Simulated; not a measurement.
# Heat capacity, zero-point energy and entropy of NbAs from moments of its phonon spectrum

Niobium arsenide in the space group I4₁md is a tetragonal Weyl semimetal. Anyone who models the heating of a crystal, or the free energies that govern its growth, needs its vibrational heat capacity, zero-point energy and entropy, and would rather carry one characteristic temperature than a whole phonon spectrum. Its primitive cell of four atoms has twelve phonon branches, nine of them optical, so it is not obvious that one temperature will do. The question is how well it serves for the heat capacity at 150 K, the zero-point energy and the entropy at 450 K. The first attempt at the Einstein heat capacity below contains an error, which is found and corrected further on.

## From one mode to a spectrum

In the harmonic approximation a mode of frequency $\omega$ contributes

$$C=k_B\frac{x^2e^x}{(e^x-1)^2}=k_B\left(1-\frac{x^2}{12}+\dots\right),\qquad x=\frac{\hbar\omega}{k_BT}.$$

Averaged over the $3N$ modes of a mole of atoms, the first quantum correction to $3R$ depends only on $\langle\omega^2\rangle$. This is the moment to preserve when a simple spectrum replaces the real one.

The Debye approximation takes $g(\omega)\propto\omega^2$ up to a cut-off $\omega_D=k_B\Theta/\hbar$. Then $\langle\omega^2\rangle=\tfrac35\omega_D^2$, $\langle\omega\rangle=\tfrac34\omega_D$, and

$$C_D=\frac{9R}{x_D^3}\int_0^{x_D}\frac{t^4e^t}{(e^t-1)^2}\,dt,\qquad x_D=\frac{\Theta}{T}.$$

The temperature $\Theta_2$ is the value of $\Theta$ that reproduces the mean square frequency of the computed spectrum. The Einstein approximation instead puts all modes at one frequency.

| quantity | symbol | value | unit | origin |
| --- | --- | --- | --- | --- |
| Debye temperature that reproduces the mean square frequency of the computed spectrum | $\Theta_2$ | 389.0 | K | computed [1] |
| geometric mean frequency of the spectrum | $\tilde\nu_{\log}$ | 190.6 | cm⁻¹ | computed [1] |
| temperature for the heat capacity | $T$ | 150 | K | chosen condition |
| temperature for the entropy | $T'$ | 450 | K | chosen condition |
| arithmetic mean frequency of the spectrum | $\langle\tilde\nu\rangle$ | 201.0 | cm⁻¹ | computed [1] |
| highest frequency of the spectrum | $\tilde\nu_{\max}$ | 289.0 | cm⁻¹ | computed [1] |

[1] Computed: unnamed code, DFT PBE, scalar-relativistic, plane waves, PAW; PAW set soft_1.

Constants: $R$ = 8.3145 J/(mol K); $k_B$ = 8.6173×10⁻⁵ eV/K; $hc/k_B$ = 1.4388 K per cm⁻¹.

The spectrum was computed by linear response with these settings:

The runs behind the computed values (settings):

| task | program | k mesh | q mesh or supercell | cutoff | occupations | volume an atom (Å³) | gap on the mesh (eV) |
| --- | --- | --- | --- | --- | --- | --- | --- |
| phonons by linear response | unnamed code | 20×20×20 | 4×4×4 | 420 eV | methfessel-paxton 0.2 eV | 17.718 | none |

## Debye heat capacity at 150 K

The upper limit of the integral is

$$x_D=\frac{\Theta_2}{T}=\frac{389.0\ \text{K}}{150\ \text{K}}=2.593.$$

Eight equal intervals of width 0.3241 give the following integrand values.

Integrand t⁴eᵗ/(eᵗ − 1)² at 9 even points from 0 to the upper limit (arithmetic):

| t | integrand | Simpson weight |
| --- | --- | --- |
| 0 | 0 | 1 |
| 0.3241 | 0.1041 | 4 |
| 0.6482 | 0.4058 | 2 |
| 0.9724 | 0.8744 | 4 |
| 1.296 | 1.464 | 2 |
| 1.621 | 2.120 | 4 |
| 1.945 | 2.786 | 2 |
| 2.269 | 3.410 | 4 |
| 2.593 | 3.950 | 1 |

Simpson's rule multiplies each value by its weight, adds the products and multiplies the sum by a third of the interval width. The result is $I=4.245$, so that

$$C_D=\frac{9\times8.3145\times4.245}{2.593^3}=18.22\ \text{J/(mol K)}.$$

## Einstein heat capacity, first attempt

The Einstein model needs one temperature, and $\Theta_2$ characterises the spectrum. Setting $\Theta_E=\Theta_2$ gives $x_E=2.593$ and

$$C_E=3R\frac{x_E^2e^{x_E}}{(e^{x_E}-1)^2}=\frac{3\times8.3145\times2.593^2\,e^{2.593}}{(e^{2.593}-1)^2}=14.65\ \text{J/(mol K)}.$$

This is about a fifth below the Debye value. The high-temperature limit shows whether such a gap can be genuine. Einstein's law begins as $1-x_E^2/12$. Debye's begins as $1-x_D^2/20$, because $\langle x^2\rangle=\tfrac35x_D^2$. Two models with the same $\langle\omega^2\rangle$ must agree in this term, but with $x_E=x_D$ they do not.

## The fault and its repair

The Debye temperature marks the top of the Debye spectrum. The root mean square frequency, where the single Einstein frequency belongs, is lower by $\sqrt{3/5}$. Equating the two corrections gives the same factor:

$$x_E=\sqrt{\tfrac35}\,x_D=\sqrt{0.6}\times2.593=2.009.$$

With $e^{2.009}=7.456$ and $(7.456-1)^2=41.68$,

$$C_E=\frac{3\times8.3145\times2.009^2\times7.456}{41.68}=18.01\ \text{J/(mol K)}.$$

## Zero-point energy

Each atom accounts for three modes, each with energy $\tfrac12\hbar\omega$ at rest. For the Debye shape,

$$Z=\tfrac32\hbar\langle\omega\rangle=\tfrac98k_B\Theta_2=\tfrac98\times8.6173\times10^{-5}\ \tfrac{\text{eV}}{\text{K}}\times389.0\ \text{K}\times10^3\ \tfrac{\text{meV}}{\text{eV}}=37.71\ \text{meV}.$$

## Entropy at 450 K

The entropy of a mode, expanded for small $x$, is

$$\frac{S}{k_B}=\frac{x}{e^x-1}-\ln(1-e^{-x})=1-\ln x+\frac{x^2}{24}-\frac{x^4}{960}+\dots$$

The average of $\ln x$ brings in the geometric mean frequency. Keeping terms up to $x^2$ gives, for any spectrum,

$$S=3R\left[1+\ln\frac{T'}{(hc/k_B)\,\tilde\nu_{\log}}+\frac{\langle x^2\rangle}{24}\right].$$

Here $(\Theta_2/T')^2=(389.0/450)^2=0.7473$, and the last term is $0.6\times0.7473/24=0.01868$. Hence

$$S=3\times8.3145\left[1+\ln\frac{450}{1.4388\times190.6}+0.01868\right]=37.76\ \text{J/(mol K)}.$$

The omitted fourth-order term, estimated with the Debye shape, is only about 0.006 J/(mol K).

## How Debye-like is the spectrum?

The formula for $S$ uses two moments. A Debye spectrum has $\langle\ln\omega\rangle=\ln\omega_D-\tfrac13$, so the Debye temperature that matches the logarithmic term is

$$\Theta_0=e^{1/3}\times1.4388\times190.6=382.7\ \text{K}.$$

The cut-off belonging to $\Theta_2$ is

$$\tilde\nu_D=\frac{389.0}{1.4388}=270.4\ \text{cm}^{-1}.$$

The computed mean frequency divided by this cut-off is $201.0/270.4=0.743$, where the Debye shape requires 0.75.

| step | symbol | value | unit |
| --- | --- | --- | --- |
| reduced Debye temperature | $x_D$ | 2.593 | – |
| integral of t⁴eᵗ/(eᵗ − 1)² from 0 to the upper limit | $I$ | 4.245 | – |
| Debye heat capacity, a mole of atoms | $C_D$ | 18.22 | J/(mol K) |
| reduced Einstein temperature with the same second moment | $x_E$ | 2.009 | – |
| Einstein heat capacity | $C_E$ | 18.01 | J/(mol K) |
| zero-point energy an atom, Debye shape | $Z$ | 37.71 | meV |
| entropy by the high-temperature series, a mole of atoms | $S$ | 37.76 | J/(mol K) |
| Debye temperature that would give the same high-temperature entropy | $\Theta_0$ | 382.7 | K |
| Debye cut-off that belongs to Θ₂, to hold against the highest and (times ¾) the mean frequency | $\tilde\nu_D$ | 270.4 | cm⁻¹ |

## Against the full spectrum

The reference is the sum over the full harmonic spectrum from the same PBE calculation. The moments come from that calculation too, so the comparison tests the assumed shape of the spectrum and not the functional.

| quantity | estimate | reference | unit | estimate less reference |
| --- | --- | --- | --- | --- |
| Debye heat capacity at 150 K, against the sum over the full harmonic spectrum | 18.22 | 18.30 (a) | J/(mol K) | −0.080 (−0.4 %) |
| Einstein heat capacity at 150 K, against the sum over the full harmonic spectrum | 18.01 | 18.30 (a) | J/(mol K) | −0.29 (−1.6 %) |
| zero-point energy an atom, against the sum over the full harmonic spectrum | 37.71 | 37.37 (a) | meV | +0.34 (+0.9 %) |
| entropy at 450 K, against the sum over the full harmonic spectrum | 37.76 | 37.76 (a) | J/(mol K) | 0 (+0.0 %) |

(a) Full calculation, as in [1].

The zero-point energy is 0.9 % too high, and the cause is shown by the mean frequency: 0.75 exceeds 0.743 by that same fraction. Since the variance is $\langle\omega^2\rangle-\langle\omega\rangle^2$, a lower mean at fixed $\langle\omega^2\rangle$ also shows that the real frequencies are spread somewhat more widely than Debye's.

The same spread accounts for the signs of the heat capacity errors. The mode function can be written as

$$\frac{x^2e^x}{(e^x-1)^2}=\prod_{n=1}^{\infty}\left[1+\frac{x^2}{4\pi^2n^2}\right]^{-2}.$$

Every factor is positive, decreasing and convex in $x^2$, and so is the product. Spreading the modes at fixed $\langle\omega^2\rangle$ therefore raises the heat capacity. The Einstein model, with no spread, must come out low, here by 1.6 %. The Debye shape recovers 0.21 of the missing 0.29 J/(mol K). That the remaining 0.08 comes from the extra width of the real spectrum is argued from the mean frequency.

The agreement in entropy confirms that the series may be cut off at 450 K, but $\tilde\nu_{\log}$ already holds most of the answer. A true one-parameter estimate would use $\Theta_2$ in the logarithm as well. As $\Theta_2$ is 1.6 % above $\Theta_0$, and $S$ falls by $3R$ times the relative rise in frequency, it would come out about 0.4 J/(mol K), or 1 %, too low.

## What this says of NbAs

One Debye temperature thus serves all three quantities to about 1 %, although most of the branches are optical. The closeness of $\Theta_0$ and $\Theta_2$ means that the spectrum has nearly the breadth of a Debye spectrum, not that it is narrow. The highest frequency, 289.0 cm⁻¹, lies only about 7 % above the Debye cut-off of 270.4 cm⁻¹, so no group of optical modes stands far above the Debye range.

$\Theta_2$ remains an average over all branches and not a measure of the speed of sound. At a few kelvin only long acoustic waves are excited, the Debye law becomes $C\propto(T/\Theta)^3$, and an error in $\Theta$ counts threefold. $\Theta_2$ should not be used there.

For predicting a measurement, the frequencies matter more than the shape. PBE commonly misses them by a few per cent, and that error passes in full into the zero-point energy. A measured $C_P$ also contains thermal expansion, anharmonic terms and a small electronic part, all absent from this harmonic treatment at fixed volume.

Measured cost of this study's runs, whether or not they are used above (PBE, NbAs, 4 atoms, cutoff 420 eV), all on 1 × NVIDIA GB200 (shared by up to 2 runs) with 16 threads of Arm Neoverse V2, shared host:

| run | k-mesh | q-mesh | dense mesh | runs | wall time |
| --- | --- | --- | --- | --- | --- |
| cell relaxation | 12×12×12 | – | – | 2 | 3.6 to 8.2 s each |
| DFPT phonons and electron-phonon coupling | 20×20×20 | 4×4×4 | 28×28×28 | 1 | 5.1 min |

[Starting structures of one or more of these runs were taken from the Crystallography Open Database.]
